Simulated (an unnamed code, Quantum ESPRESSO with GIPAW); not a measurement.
# AgBr: NMR parameters from first principles

Wanted: NMR shieldings for each site of AgBr.

Calculated with Quantum ESPRESSO with GIPAW 8.0dev (patched build); DFT, PBE, plane-wave PAW (pslibrary 1.0.0 recipes), scalar-relativistic, GIPAW; a patched development version of the program.

The database entry behind the starting cell differs from later determinations by our own check (about 0.6 % short of the room-temperature cell), so it need not match the best structure at ambient conditions.

### Step 1. Starting point

The structure is cubic, space group Fm-3m (No. 225). The conventional cell has a = 5.740 Å, b = 5.740 Å, c = 5.740 Å, α = 90.00°, β = 90.00°, γ = 90.00°. Nearest to Ag lie 6 Br at 2.87 Å. Br has 6 Ag at 2.87 Å nearest. Farther neighbours and most contacts between anions are not listed.

The cell is an entry of the Crystallography Open Database; it need not be the form that is stable at ambient conditions.

### Step 2. The SCF step

GIPAW is a response on top of the ground state, so the wavefunctions come first. Their errors pass straight into the induced current, hence the tight threshold. No empty states are asked for: the response is solved without them. The mesh has a spacing of 0.15 Å⁻¹ at most. The PAW files were made with ld1.x from the pslibrary 1.0.0 recipes, with GIPAW reconstruction switched on.

Contents of scf.in:

```
&control
  calculation = 'scf'
  prefix = 'x'
  outdir = './tmp/'
  pseudo_dir = './'
/
&system
  ibrav = 0
  nat = 2
  ntyp = 2
  ecutwfc = 70
  ecutrho = 420
  nbnd = 18
/
&electrons
  conv_thr = 1.0d-10
  mixing_beta = 0.7
  electron_maxstep = 100
/
ATOMIC_SPECIES
  Ag 107.868 Ag.pbe-spn-kjpaw_psl.1.0.0-gipaw.UPF
  Br 79.904 Br.pbe-dn-kjpaw_psl.1.0.0-gipaw.UPF
CELL_PARAMETERS angstrom
  0.00000000 2.87015000 2.87015000
  2.87015000 0.00000000 2.87015000
  2.87015000 2.87015000 0.00000000
ATOMIC_POSITIONS crystal
  Ag 0.00000000 0.00000000 0.00000000
  Br 0.50000000 0.50000000 0.50000000
K_POINTS automatic
  13 13 13 0 0 0
```

Run with:

```sh
> mpirun -np 4 pw.x -nk 4 -in scf.in > scf.out
```

What it wrote:

```text
[...]
as large as its charge; the limit is 4.5
     Functions over the limit replaced by smooth ones with the moment of the charge, as mend_augmentation asks: 1
     This moves results (see INPUT_PW). Waves and levels in the save fit builds from 8.0dev_s219 on
     using ibrav=0 with symmetry is DISCOURAGED, use correct ibrav instead

     bravais-lattice index     =            0
     lattice parameter (alat)  =       7.6704  a.u.
     unit-cell volume          =     319.1100 (a.u.)^3
     number of atoms/cell      =            2
     number of atomic types    =            2
     number of electrons       =        36.00
     number of Kohn-Sham states=           18
     kinetic-energy cutoff     =      70.0000  Ry
     charge density cutoff     =     420.0000  Ry
     scf convergence threshold =      1.0E-10
     mixing beta               =       0.7000
     number of iterations used =            8  plain     mixing
     Exchange-correlation= SLA-PW-PBX-PBC
                           (   1   4   3   4   0   0   0)
[...]
Ag               19.00   107.86800     Ag( 1.00)
     Br               17.00    79.90400     Br( 1.00)

     48 Sym. Ops., with inversion, found
[...]
number of k points=    84
[...]
Dense  grid:    46271 G-vectors     FFT dimensions: (  54,  54,  54)

     Smooth grid:    25125 G-vectors     FFT dimensions: (  45,  45,  45)

     Check: negative core charge=   -0.000023

     Initial potential from superposition of free atoms

     starting charge      35.9997, renormalised to      36.0000
     Starting wfcs are   19 randomized atomic wfcs

     Self-consistent Calculation

     iteration #  1     ecut=    70.00 Ry     beta= 0.70
     Davidson diagonalization with overlap
     ethr =  1.00E-02,  avg # of iterations =  2.0

     Threshold (ethr) on eigenvalues was too large:
     Diagonalizing with lowered threshold

     Davidson diagonalization with overlap
     ethr =  4.63E-04,  avg # of iterations =  1.8

     total energy              =   -1008.24140755 Ry
     estimated scf accuracy    <       0.15466332 Ry

     iteration #  2     ecut=    70.00 Ry     beta= 0.70
     Davidson diagonalization with overlap
     ethr =  4.30E-04,  avg # of iterations =  3.0

     total energy              =   -1008.27981498 Ry
     estimated scf accuracy    <       0.16439159 Ry

     iteration #  3     ecut=    70.00 Ry     beta= 0.70
[...]
total energy              =   -1008.31670865 Ry
     estimated scf accuracy    <       0.00062523 Ry

[...]
total energy              =   -1008.31698048 Ry
[...]
iteration # 11     ecut=    70.00 Ry     beta= 0.70
     Davidson diagonalization with overlap
     ethr =  1.33E-12,  avg # of iterations =  2.6

     total energy              =   -1008.31698048 Ry
     estimated scf accuracy    <          1.2E-10 Ry

     iteration # 12     ecut=    70.00 Ry     beta= 0.70
     Davidson diagonalization with overlap
     ethr =  3.20E-13,  avg # of iterations =  2.1

     The search for the lowest empty level did not converge at 5 k points, so a gap is not shown: raise nbnd to see it

     End of self-consistent calculation
     [one-electron energies left out]

!    total energy              =   -1008.31698048 Ry
     total all-electron energy =    -15845.249124 Ry
     estimated scf accuracy    <          1.0E-12 Ry

     The total energy is the sum of the following terms:
     one-electron contribution =    -404.99663343 Ry
     hartree contribution      =     206.46725365 Ry
     xc contribution           =     -79.40715003 Ry
     ewald contribution        =    -339.62623373 Ry
     one-center paw contrib.   =    -390.75421695 Ry

     convergence has been achieved in  12 iterations
[...]
JOB DONE.
```

Elapsed: 41 s, on 4 MPI ranks of Arm Neoverse V1, shared host; peak memory 0.52 GiB.

It converged in 12 cycles to an estimated accuracy of 1e-12 Ry, on 84 irreducible k-points.

### Step 3. Magnetic response

A uniform field breaks periodicity, so gipaw.x applies it as a wave of small q and takes the limit. It solves for the first-order states, builds the induced current and gets the field at each nucleus by Biot–Savart; the PAW spheres add what the smooth waves miss near the nuclei. pawproj makes the reconstruction use the PAW data sets' own projectors.

Contents of nmr.in:

```
&inputgipaw
  job = 'nmr'
  prefix = 'x'
  tmp_dir = './tmp/'
  restart_mode = 'from_scratch'
  verbosity = 'low'
  q_gipaw = 0.01
  spline_ps = .true.
  conv_threshold = 1.0d-14
  use_nmr_macroscopic_shape = .false.
  pawproj(1) = .true.
  pawproj(2) = .true.
/
```

Run with:

```sh
> mpirun -np 4 gipaw.x -in nmr.in > nmr.out
```

What it wrote:

```text
[banner, memory and clock lines left out]
[a note of our patched build left out]

     Parallelizing q-star over 1 images

     IMPORTANT: XC functional enforced from input :
     Exchange-correlation= PBE
                           (   1   4   3   4   0   0   0)
     Any further DFT definition will be discarded
     Please, verify this is what you really want

     In Br.pbe-dn-kjpaw_psl.1.0.0-gipaw.UPF the largest augmentation function (projectors 1 and 2, L = 0) is 11.1 times
     as large as its charge; the limit is 4.5
     Functions over the limit replaced by smooth ones with the moment of the charge, as in the saved run: 1

     Check: negative core charge=   -0.000023
[...]
alpha_pv=    180.2160 eV

     spline_ps is .false., expect some extrapolation errors

     q-space interpolation up to    84.00 Rydberg

     GIPAW job: nmr
     NMR macroscopic correction: no
[...]
Computing the magnetic susceptibility     isolve=0    ethr=  0.1000E-13
     Starting from scratch
     k-point #    1 of    84      pool #  1    cpu time:       1.0
[...]
End of magnetic susceptibility calculation

     f-sum rule (1st term):
           -27.1882         -0.0000          0.0000
            -0.0000        -27.1882         -0.0000
             0.0000         -0.0000        -27.1882

     f-sum rule (2nd term):
            -2.2264          0.0000          0.0000
             0.0000         -2.2264          0.0000
             0.0000          0.0000         -2.2264

     f-sum rule (should be   -29.4104):
           -29.4145         -0.0000          0.0000
            -0.0000        -29.4145         -0.0000
             0.0000         -0.0000        -29.4145

[... susceptibilities left out ...]
     Contributions to the NMR chemical shifts: -------------------------------

     Macroscopic shape contribution in ppm:                    0.00
             0.0000          0.0000          0.0000
             0.0000          0.0000          0.0000
             0.0000          0.0000          0.0000

     Core contribution in ppm:

     Atom  1  Ag  pos: (  0.000000  0.000000  0.000000)  core sigma:        4475.74
     Atom  2  Br  pos: (  0.707107  0.707107  0.707107)  core sigma:        2721.38

     Bare contribution in ppm:

     Atom  1  Ag  pos: (  0.000000  0.000000  0.000000)  bare sigma:         284.95
[...]
Atom  2  Br  pos: (  0.707107  0.707107  0.707107)  bare sigma:          86.79
[...]
Diamagnetic contribution in ppm:

     Atom  1  Ag  pos: (  0.000000  0.000000  0.000000)  dia sigma:          -8.35
[...]
Atom  2  Br  pos: (  0.707107  0.707107  0.707107)  dia sigma:         341.02
[...]
Paramagnetic contribution in ppm:

     Atom  1  Ag  pos: (  0.000000  0.000000  0.000000)  para sigma:       -1593.91
[...]
Atom  2  Br  pos: (  0.707107  0.707107  0.707107)  para sigma:        -226.42
[...]
Paramagnetic US occ-occ contribution in ppm:

     Atom  1  Ag  pos: (  0.000000  0.000000  0.000000)  para_oo sigma:          -0.79
[...]
Atom  2  Br  pos: (  0.707107  0.707107  0.707107)  para_oo sigma:         -10.27
[...]
Paramagnetic US L_R Q_R contribution in ppm:

     Atom  1  Ag  pos: (  0.000000  0.000000  0.000000)  para_lq sigma:         127.04
[...]
Atom  2  Br  pos: (  0.707107  0.707107  0.707107)  para_lq sigma:        -499.27
[...]
Total NMR chemical shifts in ppm: ---------------------------------------
     (adopting the Simpson convention for anisotropy and asymmetry)-----------

     Atom  1  Ag  pos: (  0.000000  0.000000  0.000000)  Total sigma:        3284.68
          3284.6803          0.0000          0.0000
             0.0000       3284.6803          0.0000
             0.0000          0.0000       3284.6803

     Ag      1    anisotropy:      0.00    eta:    0.0000
[...]
Atom  2  Br  pos: (  0.707107  0.707107  0.707107)  Total sigma:        2413.22
          2413.2160         -0.0000          0.0000
             0.0000       2413.2160          0.0000
             0.0000          0.0000       2413.2160

     Br      2    anisotropy:      0.00    eta:    0.0000
[...]
```

The job ended after 20 min (4 MPI ranks; peak memory 0.34 GiB; 82 min of CPU time).

The f-sum rule is met to 0.0041 of 29.4 (0.01 %). Converged shieldings require that this miss be small, but a small miss does not prove them. This build smooths some augmentation functions of the files as it reads them, which, it says, moves results; by how much was not measured here.

From the symmetric part of each tensor, with principal values σ11 ≤ σ22 ≤ σ33: σ_iso is their mean, the span is σ33 − σ11 and the skew 3(σ_iso − σ22)/span. (gipaw.x prints an anisotropy in another convention.)

| site | atom no. | atoms in cell | σ_iso (ppm) | span (ppm) | skew |
| --- | --- | --- | --- | --- | --- |
| Ag | 1 | 1 | 3285 | 0 | - |
| Br | 2 | 1 | 2413 | 0 | - |

The macroscopic shape term is switched off. For a spherical sample the valence susceptibility of this run would add about 11 ppm to every site, a rough estimate, since the susceptibility converges slowly and lacks part of the PAW terms. Differences within the crystal don't depend on it, but shieldings of different compounds can't be compared to better than a few ppm without it.

Ag and Br sit on cubic site symmetry, where the tensor must be isotropic.

The quadrupolar nuclei (81Br) sit on sites where the field gradient vanishes by symmetry, so they have no quadrupolar coupling.

### Step 4. Sites, surroundings and shifts

Covalently bonded atoms count as neighbours within 1.18 times the sum of their radii. Otherwise a cation's neighbours lie within 1.2 times its shortest bond (1.3 for large cations, each anion's radius taken off where they differ), and an anion's are the cations that count it.

| site | atom no. | atoms in cell | surroundings | bonds (Å) | σ_iso (ppm) |
| --- | --- | --- | --- | --- | --- |
| Ag | 1 | 1 | AgBr6 | 2.870 | 3285 |
| Br | 2 | 1 | bound to Ag6 | 2.870 | 2413 |

### Step 5. What the settings change

Each row names what was changed: another functional shows how far the paramagnetic term hangs on the exchange-correlation form; another cutoff tests the basis; another mesh tests the sampling of the zone.

Changes of σ_iso (ppm) against the run above (PBE, cutoffs 70 and 420 Ry, mesh 13×13×13, 84 min). Times are CPU times of pw.x and gipaw.x together, on 4 MPI ranks of Arm Neoverse V1, shared host; on a shared host they are rough. A run is marked as doubtful where the f-sum miss passes 0.015 electrons, or that much for each three atoms in larger cells (with Tl, Pb, Hg, Bi or Sn a third of that, or a mesh spacing over 0.26 Å⁻¹), or where the susceptibility is unphysically large.

| run | CPU time | f-sum miss | Ag | Br |
| --- | --- | --- | --- | --- |
| LDA | 85 min | 0.0040 | -79.0 | -66.7 |
| cutoffs 50 and 410 Ry (marked) | 45 min | 0.020 | +49.9 | -12.9 |
| mesh 8×8×8 (coarse on purpose) | 29 min | 0.0098 | -4.9 | -23.6 |

The largest move is -79.0 ppm, on Ag, from LDA.

### Step 6. What came out

* 81Br shielding without shape term: 2413 ppm
* 109Ag shielding without shape term: 3285 ppm

What this shows: 81Br has one site (bound to Ag6), with isotropic shielding 2413 ppm (shape term left out). A shift needs a reference, δ = σ_ref − σ, fixed on measured compounds; for 81Br of this kind at this level too few were at hand, or they scattered too widely about a line, so none is given. A finer mesh and a higher cutoff were not carried through on these files. The cheaper run with mesh 8×8×8 takes about 35 % of the time and is off by 24 ppm on Br. The largest change with the functional is 79.0 ppm in absolute shielding; part of that drops out once each functional has its own reference line. The scalar-relativistic files are used with non-relativistic response operators, which weighs most on the heavy atoms' own shieldings. This build of gipaw.x prints that it is not audited and that its numbers are no references by themselves. It also reports spline_ps as false although the input sets it; why was not traced.

[Banner, clock, file and message-heading lines were taken out of the pw.x and gipaw.x logs.]

[Logs are printed without paths, hosts, clocks, repeated set-up lines and the standing remarks that a program may print on its own settings, such as how far it seeks lower states.]

[Hosts, paths, dates, database ids (printed as entryN), source tags and the programs' standing remarks are cut or masked in the printed files.]

[Where no reference line passes its bar on scatter, no shift is given, so a measured shift of this compound may stand uncompared.]
